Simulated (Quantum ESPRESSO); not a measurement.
# Bands by layer and vacuum level of monolayer T-TaS2, strain -2 %, part 4 of 4

How far below the vacuum do the levels of monolayer T-TaS2, strain -2 % lie, and where along the normal do they sit? The plain 1×1 cell leaves out the charge-density wave that the real sheet forms. Spin–orbit coupling is left out of the bands unless a step names it.

Quantum ESPRESSO 7.5; DFT, PBEsol, plane waves, ultrasoft GBRV pseudopotentials, scalar-relativistic.

So far: Starting point; Relaxing the atoms; Self-consistent run; Planar potential and vacuum level; Bands by layer.

## Step 5: Bands by layer (continued)

A(k,E), top over k along the path and E. Zero: Fermi level.

Ten even steps from '_' (0.01 eV⁻¹) to '@' (2.60 eV⁻¹), each cell a mean:
```
--..________::..__..--**%%##==::::::--==--......--::____..--
__..::..____..==++++====::--==--....::______________::::____
______..::::..________________..::..________..______________
________________________________________....________..______
______________..____________________..::..____________..::..
==::____________....____________::--::____________________--
__..------::::::::--::______::--..______________________..__
________..::::......--==--==::________________________..____
______________________..::........________________..::______
______________________++****..____......________....________
__________________..==..__..==--..______..::::::..__________
____________--------::______..::==++--------====..__________
______..----....==++--::..::--==..::----..______::..________
__..----..__--==::____..::..____::______----------++==--..__
@@##--..--**--..::::::::::::..::--==::::::::........----##@@
..--++%%++____::____........::____....__::----::--==++**--..
__..--....----__....__________..::..----::..::----::..::::__
++==::::--++++--__________________::::------------------==++
====------____..::..____________::::::::..______________--==
__________________..::::::::::::________....________..--..__
__________________________________________..::::::::..______
____________________________________________________________
```
Columns: k along the path (Å⁻¹) from 0 to 3.02; rows upwards: E (eV) from -7.7 to 4.59.

A(k,E), middle over k along the path and E. Zero: Fermi level.

Ten even steps from '0' (0.0 eV⁻¹) to '9' (4.0 eV⁻¹), each cell a mean:
```
410000210012332112243111220024
012110145432123212200001112210
003774200000000121000145442000
023003300000000000005865556400
220000130000000001484000001573
951000003200000046300000000029
026643222440003520000000000021
000024432348884000000000000200
000000011111312221000000012000
000000000001110002220000110000
000000000020001100012222100000
000000001100000012111100000000
000000002210001100000000000000
000000121000100010001111121100
432012102233533233211100001124
012430010022122100001211122210
000012102200000221121012211100
221224541000000002211110001112
111110013100000122220000000011
000000000233333200001100000100
000000000000000000000011110000
000000000000000000000000000000
```
Columns: k along the path (Å⁻¹) from 0 to 3.02; rows upwards: E (eV) from -7.7 to 4.59.

Peaks of A(k,E) at the labelled points: for each region the eleven nearest the zero at most, each over 6 % of that point's highest, and the highest may be left out; weight and spread sum the levels within three half widths or 0.3 eV, so near peaks share levels. Peaks of the spectral function, the first 40 of 60 rows:

| point | weight on | E (eV) | A (1/eV) | weight near the peak | rms spread of levels (eV) |
| --- | --- | --- | --- | --- | --- |
| K | total | -5.42 | 17.65 | 6 | 0.07 |
| K | total | -3.66 | 18.32 | 6 | 0.059 |
| K | total | 1.66 | 22.98 | 6 | 0.015 |
| K | total | 4.6 | 15.93 | 4 | 0 |
| K | top | -5.56 | 3.601 | 1.721 | 0.071 |
| K | top | -5.42 | 4.875 | 1.721 | 0.071 |
| K | top | -3.66 | 5.283 | 1.878 | 0.062 |
| K | top | -3.56 | 4.553 | 1.878 | 0.062 |
| K | top | 1.66 | 3.156 | 0.805 | 0.011 |
| K | top | 4.6 | 2.987 | 0.75 | 0 |
| K | middle | -5.42 | 3.165 | 0.963 | 0.061 |
| K | middle | -3.66 | 4.688 | 1.256 | 0.034 |
| K | middle | 1.66 | 12.31 | 3.234 | 0.015 |
| K | middle | 4.6 | 6.591 | 1.655 | 0 |
| Γ | total | -6.48 | 7.944 | 2 | 0 |
| Γ | total | -3.72 | 16 | 4 | 0 |
| Γ | total | -2.78 | 8.119 | 2 | 0 |
| Γ | total | -0.5 | 16 | 4 | 0 |
| Γ | total | 0.22 | 23.85 | 6 | 0.007 |
| Γ | total | 4.16 | 17.35 | 6 | 0.089 |
| Γ | total | 4.34 | 11.03 | 6 | 0.089 |
| Γ | top | -6.48 | 1.847 | 0.465 | 0 |
| Γ | top | -3.72 | 2.534 | 0.631 | 0 |
| Γ | top | -2.78 | 2.366 | 0.587 | 0 |
| Γ | top | -0.5 | 5.773 | 1.462 | 0 |
| Γ | top | 0.22 | 2.852 | 0.703 | 0.007 |
| Γ | top | 4.16 | 4.948 | 1.629 | 0.086 |
| Γ | top | 4.34 | 2.784 | 1.629 | 0.086 |
| Γ | middle | -6.48 | 3.462 | 0.872 | 0 |
| Γ | middle | -3.72 | 6.942 | 1.741 | 0 |
| Γ | middle | -2.78 | 1.233 | 0.294 | 0 |
| Γ | middle | -0.5 | 0.892 | 0.187 | 0 |
| Γ | middle | 0.22 | 11.99 | 3.045 | 0.006 |
| Γ | middle | 4.16 | 5.526 | 1.43 | 0.036 |
| M | total | -7 | 7.973 | 2 | 0 |
| M | total | -5 | 8.187 | 2 | 0 |
| M | total | -4.5 | 8.306 | 2 | 0 |
| M | total | -3.84 | 8.176 | 2 | 0 |
| M | total | -2.84 | 8.113 | 2 | 0 |
| M | total | -1.8 | 8.144 | 2 | 0 |

States with weight above 0.08 nearest the zero at K of the zone, within the window kept, -7.0 to 4.6 eV (levels that the program groups as degenerate share a row):

| E (eV) | weight, total | weight, top | weight, middle | spin |
| --- | --- | --- | --- | --- |
| -3.67 | 2.00 | 0.54 | 0.58 | down |
| -3.67 | 2.00 | 0.54 | 0.58 | up |
| -3.54 | 1.00 | 0.40 | 0.05 | down |
| -3.54 | 1.00 | 0.40 | 0.05 | up |
| 1.66 | 2.00 | 0.35 | 1.00 | up |
| 1.66 | 2.00 | 0.35 | 1.00 | down |
| 1.69 | 1.00 | 0.06 | 0.62 | down |
| 1.69 | 1.00 | 0.06 | 0.62 | up |
| 4.60 | 2.00 | 0.38 | 0.83 | down |
| 4.60 | 2.00 | 0.38 | 0.83 | up |

States with weight above 0.08 nearest the zero at Γ of the zone, within the window kept, -7.0 to 4.6 eV (levels that the program groups as degenerate share a row):

| E (eV) | weight, total | weight, top | weight, middle | spin |
| --- | --- | --- | --- | --- |
| -3.72 | 2.00 | 0.32 | 0.87 | up |
| -3.72 | 2.00 | 0.32 | 0.87 | down |
| -2.78 | 1.00 | 0.29 | 0.15 | down |
| -2.78 | 1.00 | 0.29 | 0.15 | up |
| -0.51 | 2.00 | 0.73 | 0.09 | down |
| -0.51 | 2.00 | 0.73 | 0.09 | up |
| 0.21 | 2.00 | 0.14 | 1.23 | up |
| 0.21 | 2.00 | 0.14 | 1.23 | down |
| 0.23 | 1.00 | 0.22 | 0.29 | down |
| 0.23 | 1.00 | 0.22 | 0.29 | up |

States with weight above 0.08 nearest the zero at M of the zone, within the window kept, -7.0 to 4.6 eV (levels that the program groups as degenerate share a row):

| E (eV) | weight, total | weight, top | weight, middle | spin |
| --- | --- | --- | --- | --- |
| -2.84 | 1.00 | 0.30 | 0.20 | up |
| -2.84 | 1.00 | 0.30 | 0.20 | down |
| -1.79 | 1.00 | 0.36 | 0.07 | down |
| -1.79 | 1.00 | 0.36 | 0.07 | up |
| -1.27 | 1.00 | 0.20 | 0.33 | up |
| -1.27 | 1.00 | 0.20 | 0.33 | down |
| 2.86 | 1.00 | 0.01 | 0.85 | down |
| 2.86 | 1.00 | 0.01 | 0.85 | up |
| 3.46 | 1.00 | 0.07 | 0.61 | up |
| 3.46 | 1.00 | 0.07 | 0.61 | down |

## Step 6: Results

| Item | Value |
| --- | --- |
| work function | 5.05 eV |

What this shows: The Fermi level of monolayer T-TaS2, strain -2 % lies 5.05 eV below the vacuum. This material forms a charge-density wave below an ordering temperature, which the 1×1 cell can't hold. The k-mesh is coarse for a metal, so the DOS at the Fermi level and fine peaks carry mesh artefacts. The strain counts from the parent's lattice, not from this functional's own. Small or evenly spaced maxima in the DOS and spectra can be ripples of the k-mesh. Spin–orbit coupling is left out, which matters for the heavy atoms here.

Measured cost of this study's runs, whether or not they are used above (TaS2, 3 atoms, cutoff 544.2 eV), on shared hosts:

| program | run | level | k-mesh | hardware | wall time |
| --- | --- | --- | --- | --- | --- |
| Quantum ESPRESSO's pw.x | relaxation of atoms | PBEsol+D3(BJ), spin-polarised | 6×6×1 | 4 MPI ranks of Intel Xeon at 2.70GHz | 1.7 min |
| Quantum ESPRESSO's pw.x | SCF | PBEsol, spin-polarised | 12×12×1 | 4 MPI ranks of Intel Xeon at 2.70GHz | 49 s |
| Quantum ESPRESSO's pp.x and average.x | post-processing | PBEsol | 12×12×1 | 1 thread of Intel Xeon at 2.70GHz | 5 s |
| Quantum ESPRESSO's pw.x | bands at fixed density | PBEsol, spin-polarised | – | 4 MPI ranks of Intel Xeon at 2.70GHz | 42 s |

Each time is that of one step. Some steps read the files of earlier runs, which need not all be listed here.

[Logs are printed without paths, hosts, clocks, repeated set-up lines and the standing remarks that a program may print on its own settings, such as how far it seeks lower states.]

[Hosts, paths, dates, database ids (printed as entryN), source tags and the programs' standing remarks are cut or masked in the printed files.]

[Maps of the electrostatic potential energy from the unnamed code leave out the sawtooth potential of an applied field or a dipole correction, so their vacuum need not be flat; work functions include it.]
